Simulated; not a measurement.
**A failed many-body run on TlBr (Pm-3m)**

A first try at the G0W0 gap of TlBr (Pm-3m), what the program said, and an input that works.

Calculated with an electronic-structure code; G0W0 on PBE, plane waves, PAW; PAW set soft_1.

## Step 1: The starting structure

It takes space group Pm-3m (No. 221, cubic). The conventional cell has a = 3.980 Å, b = 3.980 Å, c = 3.980 Å, α = 90.00°, β = 90.00°, γ = 90.00°. Tl has 8 Br at 3.45 Å nearest. Nearest to Br lie 8 Tl at 3.45 Å. Farther neighbours and most contacts between anions are not listed.

The cell and positions come from the Crystallography Open Database and are kept as given unless a step says otherwise. Spin-orbit coupling is left out unless a step names it.

## Step 2: First try

Contents of input.yaml:

```yaml
crystal:
  lattice:
    - [3.98, 0.0, 0.0]
    - [0.0, 3.98, 0.0]
    - [0.0, 0.0, 3.98]
  atoms:
    - { symbol: Tl, position: [0.0, 0.0, 0.0] }
    - { symbol: Br, position: [0.5, 0.5, 0.5] }
kpoints:
  mp_grid: { grid: [2, 2, 2] }
hamiltonian:
  xc: pbe
  pseudopotentials: { kind: paw, paw: { folder: soft_1 } }
scf:
  occupations: { method: fixed }
gw:
  n_empty_bands: 102
  ecut_chi: 80
  qp_bands: [v2, c2]
  qp_kpoints: band_edges
  screening: { model: contour_deformation }
```

Launch:

```sh
> dft run input.yaml --threads 24 --pin off --max-ram 82944MiB --backend cuda --events-out ev --progress --plain --runs-dir out --devices 1 --max-vram 78GiB
```

Numbers of over 12 decimals in the logs are rounded to 6 here.

Output:

```text
GPUs: using 1 of 1 available (devices: 1).
Engine: dft, aarch64-unknown-linux-gnu
Pseudopotentials: kind: paw
Pseudopotential: Tl, paw, valence charge 13, recommended cutoff 420 eV (normal), soft_1/Tl.paw
Pseudopotential: Br, paw, valence charge 7, recommended cutoff 420 eV (normal), soft_1/Br.paw
Functional definition: PBE
  parameter kappa = 0.804
  parameter beta = 0.066725
  exchange = pbe_x(kappa = kappa, mu = beta*pi^2/3)
  correlation = pbe_c(beta = beta)
device memory: the entry about to start is reckoned to put 1.0 GiB on a device that reports 182.4 GiB free (of which the cap on the GPU budget leaves the run 78.0 GiB)
GPU FFT provider: cuFFT
GPU libraries: cuBLAS 13.8.1, cuFFT 12.4.0, cuSOLVER 12.3.2
GPU matrix products: emulated (plane waves: as basis.precision tells), large ones in fixed point in workspaces of 1.00 GiB
Crystal: 2 atoms, lattice volume = 63.045 Å³
Basis set: ecut = 420 eV, 1237 PW (Γ)
Bands: 14, of which v1, the nominal top of the filled ones, is band 10 counted from 1 (9 counted from 0)
Symmetry: 48 space group operations
Space group: Pm-3m (ITA 221), of the structure as read, at distance tolerance 4.0e-5 Å
k-points: 4 of 8
Non-local potential: Tl, projectors of the file, l = 0: 2, l = 1: 2, l = 2: 2, l = 3: 1
Non-local potential: Br, projectors of the file, l = 0: 2, l = 1: 2, l = 2: 2
PAW form: soft (Blöchl's): semilocal exchange-correlation on the pseudo side does not see the compensation charge
PAW one-centre angular grid: Tl, 590 points (default); XC on 64 Gauss nodes
PAW one-centre angular grid: Br, 110 points (default); XC on 64 Gauss nodes
Initial density: superposition of atomic densities (chi_scale 0.1, normalization cell, long waves kept (reshape's long-wave potential 0.00 eV rms))
Initial wavefunctions: pseudopotential atomic-orbital guess
GPU buffer pool allocated for 19683 grid points (all kernels)
GPU transforms: local potential and band sums: pruned to the plane-wave sphere, on 27×27×27
Functional: x = pbe(κ = 0.804, μ = 0.219515), c = pbe(β = 0.066725)
SCF iter   1: F=—  HF=-14230.955616 eV  |F-HF|=—  |Δ(HF+E_count)|=         —  Δρ=2.67e-2  dr2=6.81e-1  ethr=3.10e-3  ⟨swp⟩=4.0  Hψ=252  notcnv=0  defer=6
preconditioner: auto → Resta (q_TF=auto, 2.253 Å⁻¹)  ε∞=3.4  [insulator: Δε(μ)=1.374 eV  Ē_g=13.494 eV  n_scr=18 (ndim 8)  ℏωp=20.9 eV  f_vac=0.000  ε∞_Penn≈3.4]
SCF iter   2: F=—  HF=-14230.713110 eV  |F-HF|=—  |Δ(HF+E_count)|=   2.43e-1  Δρ=1.01e-2  dr2=9.68e-2  ethr=3.10e-3  ⟨swp⟩=2.8  Hψ=131  notcnv=0  defer=5
SCF iter   3: F=—  HF=-14230.687119 eV  |F-HF|=—  |Δ(HF+E_count)|=   2.60e-2  Δρ=3.33e-3  dr2=6.66e-3  ethr=4.84e-4  ⟨swp⟩=2.5  Hψ=102  notcnv=0  defer=6
SCF iter   4: F=—  HF=-14230.688383 eV  |F-HF|=—  |Δ(HF+E_count)|=   1.26e-3  Δρ=4.32e-4  dr2=9.99e-5  ethr=3.33e-5  ⟨swp⟩=2.5  Hψ=120  notcnv=0  defer=6
SCF iter   5: F=—  HF=-14230.688580 eV  |F-HF|=—  |Δ(HF+E_count)|=   1.96e-4  Δρ=9.82e-5  dr2=7.70e-6  ethr=4.99e-7  ⟨swp⟩=2.2  Hψ=100  notcnv=0  defer=6
SCF iter   6: F=—  HF=-14230.688588 eV  |F-HF|=—  |Δ(HF+E_count)|=   8.86e-6  Δρ=1.38e-5  dr2=1.17e-7  ethr=3.85e-8  ⟨swp⟩=2.0  Hψ=96  notcnv=0  defer=6
SCF iter   7: F=-14230.688589 eV  HF=-14230.688589 eV  |F-HF|=3.40e-9  |Δ(HF+E_count)|=   2.26e-7  Δρ=2.53e-6  dr2=2.90e-9  ethr=5.00e-10  ⟨swp⟩=5.2  Hψ=228  notcnv=0
SCF 1 converged in 7 iterations: F = -14230.688589 eV  dr2 = 2.90e-9
[...]
device memory: the entry about to start is reckoned to put 1.5 GiB on a device that reports 180.7 GiB free (of which the cap on the GPU budget leaves the run 78.0 GiB)
NSCF: frozen V_eff on 4 k-points
[...]
device memory: the entry about to start is reckoned to put 2.5 GiB on a device that reports 180.7 GiB free (of which the cap on the GPU budget leaves the run 78.0 GiB)
NSCF: frozen V_eff on 4 k-points
G₀W₀ screening: q 1/4
[... further progress lines ...]
SCF converged after 7 iterations
Free energy (F): -14230.688589 eV
Harris-Foulkes:  -14230.688589 eV  (|F-HF|=3.40e-9)
Internal energy: -14230.688589 eV  (E = F + TS)
E sigma→0 (E₀):  -14230.688589 eV
Fermi energy:    5.414901 eV
--- Per-component energies (eV) ---
  E_band       = -37.912814
  E_kinetic    = 398.911532
  E_local      = -1137.250514  (includes V_loc(G=0)·N_el)
  E_nonlocal   = 367.597728
  E_hartree    = 404.568420
  E_xc         = -384.968965
  E_vxc        = -234.245223  (∫ρ·V_xc dr)
  E_paw        = -12496.596116  (= ΣΔE_a)
  E_vpaw       = -242.063433  (= ΣTr[D̂ρ^β])
  E_aug_tail   = -0.000044  (compensation charges beyond the density's cutoff)
  E_ewald      = -1382.950630
  E_smearing   = -0.000000  (= −TS)
  E_closure    = 0.000000  (closes the sum)
  Σ components = -14230.688589   (vs F -14230.688589, Δ=0.00e0)
--- Band table (eV) ---
  k-point 0: bands = [... 6 lower, 0.5811, 4.1748, 4.1748, 4.1748, 12.3542, 12.3542, 12.4925, 12.4925]
  k-point 1: bands = [... 6 lower, -0.2711, 4.7011, 4.7011, 5.4149, 7.1433, 11.0092, 11.0092, 13.3802]
  k-point 2: bands = [... 6 lower, 1.4424, 2.4968, 2.4968, 4.7906, 10.1923, 10.1923, 12.5903, 13.0617]
  k-point 3: bands = [... 6 lower, 2.4223, 3.5545, 3.5545, 3.5545, 7.3944, 7.3944, 7.3944, 18.2210]
--- G₀W₀: contour deformation, 6 samples at zero and on the imaginary axis and 1 off it, 8 q-points, 102 empty bands' worth ---
  eigenvalues of the whole cell's RPA ε∞ on this k-mesh (on a slab, of 1 + 4πα/V) = 19.3570, 19.3570, 19.3570; static W/v taken at q = 0 is 0.051661
  bands read: the sum over 112 bands ends inside a degenerate multiplet in 2 slots, whose members it reads at an even weight; the widest, k=0: bands 112 to 114 (counted from 1) at 1/3 each
  gw.qp_kpoints: band_edges: 4 of 4 stored k-points solved, in 1 pass; an edge of the gap read off the rows below is read off those points alone
    ik  band        ε_KS         Σx   Σc(E_QP)       V_xc       Z   E_QP_lin       E_QP  E_QP is
     0     9      4.1748   -18.9958     3.4756   -14.9387  0.7192     3.5826     3.5934  root
     0    10      4.1748   -18.9958     3.4756   -14.9387  0.7192     3.5826     3.5934  root
     0    11     12.3542    -4.7584    -4.5504    -9.1320  0.7356    12.1783    12.1774  root
     0    12     12.3542    -4.7584    -4.5504    -9.1320  0.7356    12.1783    12.1774  root
     1     9      4.7011   -20.1059     3.4681   -16.0660  0.7251     4.1197     4.1294  root
     1    10      5.4149   -19.4229     2.3552   -16.6194  0.7461     4.9616     4.9666  root
     1    11      7.1433    -6.3041    -3.8758   -10.2207  0.7753     7.1841     7.1840  root
     1    12     11.0092    -6.4075    -4.3375   -11.0482  0.7625    11.3150    11.3125  root
     2     9      2.4968   -16.8370     3.4820   -12.7294  0.6988     1.8548     1.8712  root
     2    10      4.7906   -20.0168     3.4934   -15.9800  0.7239     4.2384     4.2472  root
     2    11     10.1923    -8.6235    -4.1213   -12.9349  0.7304    10.3837    10.3823  root
     2    12     10.1923    -8.6235    -4.1213   -12.9349  0.7304    10.3837    10.3823  root
     3     9      3.5545   -19.1212     3.5342   -14.9257  0.7151     2.8784     2.8934  root
     3    10      3.5545   -19.1212     3.5342   -14.9257  0.7151     2.8784     2.8934  root
     3    11      7.3944    -5.7049    -3.8103    -9.5036  0.7758     7.3828     7.3828  root
     3    12      7.3944    -5.7049    -3.8103    -9.5036  0.7758     7.3828     7.3828  root
```

It took 1.4 s on 1 × NVIDIA GB200 (shared by 2 runs) with 24 threads of Arm Neoverse V2, shared host; peak memory 1.2 GiB.

Reading the cycles: dr2 is the Hartree energy of the density residual (eV), the measure of convergence; HF is the Harris–Foulkes estimate of the energy, which meets the free energy F at convergence.

**Diagnosis.**

The run ended normally, though the input holds a fault or crude settings.

The fault: G0W0 on a mesh far too coarse. So few points can't sample the density or the screening, and the band edges may lie elsewhere in the zone.

It printed a gap of 2.22 eV, which is an artefact of the settings.

## Step 3: A better input

Now the one-shot GW correction: screening in the RPA, then the self-energy of the levels asked for. This step takes PAW set soft_1 files.

input.yaml, as its differences from that of step 2:

```diff
@@ -9,3 +9,3 @@
 kpoints:
-  mp_grid: { grid: [2, 2, 2] }
+  mp_grid: { grid: [4, 4, 4] }
 hamiltonian:
@@ -16,4 +16,4 @@
 gw:
-  n_empty_bands: 102
-  ecut_chi: 80
+  n_empty_bands: 188
+  ecut_chi: 120
   qp_bands: [v2, c2]
```

Output:

```text
GPUs: using 1 of 1 available (devices: 1).
[...]
GPU FFT provider: cuFFT
GPU libraries: cuBLAS 13.8.1, cuFFT 12.4.0, cuSOLVER 12.3.2
[...]
Crystal: 2 atoms, lattice volume = 63.045 Å³
Basis set: ecut = 420 eV, 1237 PW (Γ)
Bands: 14, of which v1, the nominal top of the filled ones, is band 10 counted from 1 (9 counted from 0)
Symmetry: 48 space group operations
[...]
k-points: 10 of 64
[...]
GPU buffer pool allocated for 19683 grid points (all kernels)
[...]
SCF iter   1: F=—  HF=-14231.555894 eV  |F-HF|=—  |Δ(HF+E_count)|=         —  Δρ=2.98e-2  dr2=1.04e0  ethr=3.10e-3  ⟨swp⟩=4.0  Hψ=651  notcnv=0  defer=10
[...]
SCF iter   7: F=-14231.168012 eV  HF=-14231.168012 eV  |F-HF|=8.70e-9  |Δ(HF+E_count)|=   5.17e-7  Δρ=3.69e-6  dr2=6.89e-9  ethr=5.00e-10  ⟨swp⟩=5.8  Hψ=643  notcnv=0
SCF 1 converged in 7 iterations: F = -14231.168012 eV  dr2 = 6.89e-9
[...]
2     9      4.4580   -19.7109     2.7400   -16.1094  0.7332     3.5743     3.5964  root
     2    10      5.2568   -18.9958     1.5173   -16.6677  0.7608     4.4307     4.4460  root
     2    11      7.1120    -6.8242    -3.2608   -10.2417  0.8021     7.2691     7.2687  root
     2    12     11.0190    -6.5955    -4.0628   -11.0529  0.7737    11.4174    11.4135  root
     3     9      4.3413   -19.3973     2.7642   -15.7702  0.7314     3.4556     3.4784  root
     3    10      4.8888   -19.1583     1.9709   -16.3492  0.7508     4.0325     4.0506  root
     3    11      8.8762    -6.9018    -3.6445   -10.7996  0.7934     9.1307     9.1296  root
     3    12     10.6990    -8.4421    -4.0436   -12.8337  0.7608    11.0510    11.0470  root
[...]
9     9      3.3394   -19.0122     3.0674   -15.0207  0.7163     2.3833     2.4153  root
     9    10      3.3394   -19.0122     3.0674   -15.0207  0.7163     2.3833     2.4153  root
     9    11      7.3945    -6.0888    -3.3143    -9.5470  0.8012     7.5389     7.5385  root
     9    12      7.3945    -6.0888    -3.3143    -9.5470  0.8012     7.5389     7.5385  root
[key lines of the parts left out:]
SCF converged after 7 iterations
Free energy (F): -14231.168012 eV
Fermi energy:    5.256802 eV
```

Run time: 2.7 s. Hardware: 1 × NVIDIA GB200 (shared by 2 runs) with 24 threads; peak memory 1.2 GiB; 6 s of CPU time.

This step gave:

* bands summed: 198
* RPA ε∞ on this mesh (eigenvalues): 6.580, 6.580, 6.580
* plane waves in the screening matrix: 179
* q-points in the mesh: 64
* G0W0 gap on the mesh: 2.823 eV
* k of the valence top: 0, 0, -0.5
* k of the conduction bottom: 0, 0, -0.5
* starting gap on the mesh: 1.855 eV
* Z at the valence top: 0.7608
* Z at the conduction bottom: 0.8021
* least direct G0W0 gap on the computed points: 2.823 eV

The gap on the mesh goes from 1.86 eV to 2.82 eV, a correction of +0.97 eV. Between the two edge states, bare exchange in place of the xc potential would open the gap by 5.75 eV, and correlation takes back 4.78 eV.

## Step 4: Outcome

```
first try  : converged after 1.4 s
better run : G0W0 gap on the mesh 2.82 eV (4×4×4 mesh, 188 empty bands, screening to 120 eV, PAW set soft_1 files)
```

What this shows: The second run differs in: mesh, empty bands and screening cutoff (eV). Bands and cutoff are finite, so the gap is not at the basis limit. The miss can reach some tenths of an eV and take either sign; the mesh is an error of its own. The 4×4×4 mesh is coarse for this cell (its supercell is 16 Å along the shortest edge). The RPA ε∞ on it, from the PBE start, is 6.58; such meshes misread the long-range screening, most where the gap is narrow. Where an edge is built on 6p states of lead, bismuth or thallium, scalar-relativistic gaps usually stand too wide, by a few tenths to over one eV. The many-body steps are scalar-relativistic: spin-orbit coupling is not in them.

[Paths, hosts, dates, memory and timing lines, banners, echoed tables and standing remarks are left out of the program output.]

[Logs are printed without paths, hosts, clocks, repeated set-up lines and the standing remarks that a program may print on its own settings, such as how far it seeks lower states.]

[Runs of the session that timed out or met a known fault of the program may be left out.]

[Cells called generated may have been cut or substituted from an entry of the Crystallography Open Database or the Materials Project.]

[Hosts, paths, dates, database ids (printed as entryN), source tags and the programs' standing remarks are cut or masked in the printed files.]
